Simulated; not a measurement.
# The vacancy V_N (site 1) in Si3N4 (P6_3/m) at charge 0, part 2 of 2

Aim: the structure, spin and electronic states of V_N (site 1) in Si3N4 (P6_3/m) with charge 0. The model is a cell of 126 host atoms with 1 N taken out.

Plane-wave PAW DFT, PBEsol; relaxation and single points of a defect supercell.

So far. Step 2 (Geometry, PBEsol): Among the atoms that came to bonding distance: Si59–Si56 2.53 Å (from 3.01).

## Step 3: Single point

Level of this step: plane-wave PAW DFT, PBEsol; single point of a neutral defect supercell on the structure relaxed with PBEsol; PAW set soft_1.

The relaxed structure is kept and the sampling changed to a 2×2×2 shifted mesh. This run also reports how far each state near the gap is spread, and the spin density at the nuclei.

The sampling is now a 2×2×2 shifted mesh.

The input, q0_M1.point/input.yaml:

```yaml
crystal:
  checkpoint: "../q0_M1.relax.run"
  host: checkpoint
basis:
  ecutwfc: 420
  xc_grid: 2
hamiltonian:
  xc: pbesol
  pseudopotentials: { kind: paw, paw: { folder: soft_1 }, xc_functional: pbe }
kpoints:
  mp_grid: { grid: [2, 2, 2], shift: [0.5, 0.5, 0.5] }
magnetization:
  spin_polarized: true
  initial_magnetization: 1
  spin_locking: { lock_magnetization: hard }
scf:
  occupations: { method: fermi_dirac, width: 0.01 }
  max_iter: 60
output:
  forces: true
  eigenvalues: true
  charged_corrections:
    epsilon: [4.29, 4.29, 4.37]
    static_epsilon: [8.29, 8.29, 8.25]
    defect_position: [0.576408, 0.453208, 0.583333]
  eigenstates: { localisation: true }
  populations: true
  efg: {}
checkpoint:
  read: "../q0_M1.relax.run"
  write: "../q0_M1.point.run"
  compress: false
  write_wavefunctions: false
  write_every: 100000
```

Launch:

```
$ dft run input.yaml --threads 4 --pin off --max-ram 15073MiB --backend cpu --events-out ev --progress --plain --runs-dir out
```

Numbers of over 12 decimals in the logs are rounded to 6 here.

What it wrote:

```text
[...]
crystal.checkpoint: the structure is that of <dir>, a `relax` run, at its step 13: its result, under pbesol at a charge of 0 e; 125 atoms read, 0 with a starting moment; crystal.structure_sha256 for this input is
[...]
Crystal: 125 atoms, lattice volume = 1260.175 Å³
Basis set: ecut = 420 eV, 24581 PW (Γ), exchange–correlation on 180×180×120 points (8 copies of the dense FFT grid, shifted against one another)
Bands: 411, of which v1, the nominal top of the filled ones, is band 286 counted from 1 (285 counted from 0)
Symmetry: 1 space group operations
[...]
k-points: 4 of 8 (time reversal used)
[...]
Stability of the state it starts from, as read at its close in the collinear treatment: not read negative (Ritz values of 1 − χ₀K, real part plus size of imaginary part, from 1.1 to 1.5, by its mixing steps under no symmetry); [...]
Starting moments: Σ|m| = 1 μB on 125 of 125 sites; this step starts from the density that it was given
[...]
iter 1 solved again at ethr=1.46e-7 eV; its pass at ethr=3.10e-3 eV (dr2=8.31e-4 eV) is discarded
[...]
SCF iter   5: F=-60578.582138 eV  HF=-60578.582138 eV  |F-HF|=4.04e-9  |Δ(HF+E_count)|=   2.78e-8  Δρ=2.67e-7 (↑2.65e-7 ↓2.67e-7)  dr2=4.74e-9  dr2_m=2.67e-11  M=1.000 μB ∫|m|=1.063 μB  ethr=6.11e-12  ⟨swp⟩=3.0  Hψ=7294  notcnv=0
SCF 1 converged in 5 iterations: F = -60578.582138 eV  dr2 = 4.74e-9
[...]
SCF converged after 5 iterations
Magnetization: 1.0000 μB (286.0000 up, 285.0000 down)
Absolute magnetization: 1.0649 μB (∫|ρ↑−ρ↓|, with the PAW one-centre terms)
[...]
Per-site moments (μB) at R_I (Å): [(-4.601925379534222e-6, 0.706645), (3.8827175270050493e-5, 0.704168), (7.373526007587514e-5, 0.705162), [... 122 left out ...]
Free energy (F): -60578.582138 eV
[...]
Internal energy: -60578.582138 eV  (E = F + TS)
E sigma→0 (E₀):  -60578.582138 eV
Fermi energy:    10.505112 (↑ 11.024662, ↓ 9.683470) eV
[...]
--- Forces (eV/Å), atoms counted from 1 ---
  atom   1  Si    -0.00278130     0.00016313     0.00011113
  atom   2  Si     0.00402927    -0.00350025    -0.00016715
  [... 53 atoms left out ...]
  atom  56  Si    -0.00062512    -0.01068164     0.00258789
  [... 2 atoms left out ...]
  atom  59  Si    -0.00036354     0.00996671    -0.00510673
  [... 2 atoms left out ...]
  atom  62  N     -0.00089838    -0.00167252    -0.00084663
  [... 3 atoms left out ...]
  atom  66  N      0.00011420    -0.00156673     0.00021600
  [... 7 atoms left out ...]
  atom  74  N      0.00287582    -0.00156761     0.00221405
  [... 6 atoms left out ...]
  atom  81  N     -0.00436507     0.00304067    -0.00313658
  [... 18 atoms left out ...]
  atom 100  Si     0.00179416     0.00233322     0.00255330
  [... 6 atoms left out ...]
  atom 107  N     -0.00129216    -0.00627229     0.00023273
  [... 7 atoms left out ...]
  atom 115  N     -0.00163871    -0.00114393     0.00103147
  [... 6 atoms left out ...]
  atom 122  N      0.00027061    -0.00116971    -0.00373118
  [... 3 atoms left out ...]
  max |Σ_I F_I| component: 3.33e-6 eV/Å
--- PAW observables at the nuclei: V_zz in 10²¹ V/m², potentials from the cell's mean, atoms counted from 1 ---
  [... 110 lines on atoms farther from the defect left out ...]
  atom  56  Si V_zz =    -2.093277   η = 0.9879   by run symmetry: allowed
            electrostatic potential = -1360.147705 V   contact ρ = 12822.318334 e/Å³   contact ρ_s (e/Å³): all electrons +0.897348, valence +0.922824
  [... 4 lines on atoms farther from the defect left out ...]
  atom  59  Si V_zz =    -2.243488   η = 0.6338   by run symmetry: allowed
[...]
atom  62  N  V_zz =    -4.968381   η = 0.4694   by run symmetry: allowed
[...]
atom  66  N  V_zz =    -4.427911   η = 0.4437   by run symmetry: allowed
[...]
atom  74  N  V_zz =    -3.974240   η = 0.1151   by run symmetry: allowed
[...]
atom  81  N  V_zz =    -4.773162   η = 0.3740   by run symmetry: allowed
[...]
atom 100  Si V_zz =    +1.413770   η = 0.5401   by run symmetry: allowed
[...]
atom 107  N  V_zz =    -4.041055   η = 0.0680   by run symmetry: allowed
[...]
atom 115  N  V_zz =    -4.593256   η = 0.4107   by run symmetry: allowed
[...]
atom 122  N  V_zz =    -4.283233   η = 0.1880   by run symmetry: allowed
[...]
--- Band table (eV; the first three rows and the last of 8) ---
[...]
[... further k-points left out ...]
--- Löwdin populations: 125 sites ---
  site symbol       q [e]    m [muB]
     0     Si      2.6301    -0.0000
     1     Si      2.6231     0.0003
  [... 53 atoms left out ...]
    55     Si      2.9484     0.1040
  [... 2 atoms left out ...]
    58     Si      2.9963     0.1254
  [... 2 atoms left out ...]
    61      N      5.9028     0.0116
  [... 3 atoms left out ...]
    65      N      5.8919    -0.0034
  [... 7 atoms left out ...]
    73      N      5.8999     0.0522
  [... 6 atoms left out ...]
    80      N      5.8879     0.0024
  [... 18 atoms left out ...]
    99     Si      3.0222     0.4220
  [... 6 atoms left out ...]
   106      N      5.9036     0.0525
  [... 7 atoms left out ...]
   114      N      5.8841     0.0024
  [... 6 atoms left out ...]
   121      N      5.8928     0.0278
  [... 3 atoms left out ...]
  spilling = 0.014292 (of n_electrons = 571.000000)
```

The job ended after 5.6 min (4 threads of Arm Neoverse V2, shared host; peak memory 9.3 GiB; 21 min of CPU time).

The column dr2 measures how far the density is from self-consistency, as an energy; F and HF (Harris–Foulkes) agree once it is small.

Under PBEsol at a 2×2×2 shifted mesh the largest force component on this structure is 0.01 eV/Å.

States next to the filling edge at the first k-point, on the run's own zero (eigenstates.tsv). The participation number counts the atoms that a state is spread over, of 125; bands count from 0.

```csv
spin,band,energy (eV),occupation,participation,largest share on,share
down,279,8.059,1.00,45.6,N24,0.09
down,280,8.076,1.00,63.3,N22,0.03
down,281,8.229,1.00,29.6,N103,0.08
down,282,8.251,1.00,28.1,N61,0.07
down,283,8.297,1.00,73.4,N104,0.03
down,284,8.380,1.00,57.5,N65,0.04
down,285,10.892,0.00,7.1,Si100,0.30
down,286,12.140,0.00,9.4,Si56,0.20
down,287,12.568,0.00,13.4,Si56,0.19
down,288,13.348,0.00,98.6,Si15,0.02
down,289,13.391,0.00,105.3,Si54,0.02
up,280,8.072,1.00,61.1,N23,0.03
up,281,8.213,1.00,28.5,N103,0.09
up,282,8.248,1.00,28.1,N61,0.07
up,283,8.291,1.00,75.0,N104,0.02
up,284,8.373,1.00,56.0,N65,0.04
up,285,10.121,1.00,7.4,Si100,0.29
up,286,11.931,0.00,9.4,Si56,0.19
up,287,12.391,0.00,12.3,Si56,0.20
up,288,13.340,0.00,103.9,Si15,0.02
up,289,13.367,0.00,105.1,Si55,0.02
up,290,13.446,0.00,107.3,Si3,0.02
```

Under PBEsol at the first k-point of a 2×2×2 shifted mesh, the highest filled state is spin up, spread over 7 of 125 atoms, and the lowest empty one, 0.77 eV above it, is spin down, spread over 7 of 125 atoms.

Valence electrons by atom (Löwdin), nearest atoms first, with the excess over far atoms of the same element, which can also hold differences between inequivalent host sites (the log counts sites from 0):

```
 atom  distance from the centre (Å)  electrons  excess
 Si56                          1.53      2.948   0.321
 Si59                          1.53      2.996   0.369
Si100                          1.71      3.022   0.395
 N115                          2.58      5.884  -0.032
  N81                          2.64      5.888  -0.028
  N62                          2.65      5.903  -0.013
  N66                          2.68      5.892  -0.024
 N122                          2.76      5.893  -0.023
```

The largest moments in the atoms' spheres: Si100 0.08, N107 0.04, N74 0.04, N41 0.03, N124 0.03, Si59 0.03 μB.

Contact couplings A = (2/3) μ0 ge μB gN μN ρs / (2S h), for each element's most abundant magnetic isotope:

```
 atom  isotope  distance from the centre (Å)  contact spin density (e/Å³)  A (MHz)
Si100     29Si                          1.71                         4.83   -636.5
 Si59     29Si                          1.53                         1.14   -150.2
 Si56     29Si                          1.53                        0.897   -118.2
 Si17     29Si                          4.39                        0.350    -46.0
  N41      14N                          2.91                        0.437     20.9
 Si95     29Si                          4.34                        0.147    -19.4
  N74      14N                          2.84                        0.325     15.5
 N124      14N                          2.88                        0.314     15.0
 N122      14N                          2.76                        0.288     13.8
 N107      14N                          2.86                        0.210     10.1
```

From the caveats of place-levels on the PBEsol run of this state at a 2×2×2 shifted mesh, each cut to its opening words:

- charge 0 (1 μB): flagged: stability check not made

## Step 4: Results

```json
{
  "charge": "0",
  "total moment": "1.00 μB, locked in the input",
  "energy gained in the first finished relaxation of this state as set up": "6.33 eV, from the randomly displaced start",
  "largest displacement from the ideal sites": "0.25 Å",
  "atoms nearest to the centre": "Si 1.53, Si 1.53, Si 1.71, N 2.58, N 2.64, N 2.65, N 2.68 Å",
  "highest filled state at the first k-point": "spin up, spread over 7 of 125 atoms",
  "lowest empty state at the first k-point": "0.77 eV above it, spin down, spread over 7 of 125 atoms",
  "largest contact hyperfine coupling": "-636 MHz (29Si, Si100)"
}
```

At charge 0 the cell relaxes by 6.33 eV from its start (a figure that depends in part on that start) in its first finished relaxation; after the last one (PBEsol) atoms stand up to 0.25 Å from the ideal sites; at the first k-point the highest filled state is spread over 7 of 125 atoms and the lowest empty one lies 0.77 eV above it. place-levels (PBEsol) holds charge 0 at 1 μB, and puts (+1/0) at 1.61 eV above the valence top, with a gap of 4.36 eV. The energy fell by 6.332 eV from the randomly displaced start; against the sites as typed, Si56 ends farthest off, by 0.25 Å, once the mean shift is taken out. What this leaves open: the images are only 8.6 Å apart; PBEsol makes the gap too small and tends to spread out bound carriers.

[Logs are printed without paths, hosts, clocks, repeated set-up lines and the standing remarks that a program may print on its own settings, such as how far it seeks lower states.]

[Hosts, paths, dates, database ids (printed as entryN), source tags and the programs' standing remarks are cut or masked in the printed files.]

[A defect's name tells the site on which it was built; relaxed atoms can leave that site.]

[For some hosts the program warned that the k-mesh of the response run may be too coarse for force constants and the static dielectric constant; such warnings are not shown here.]
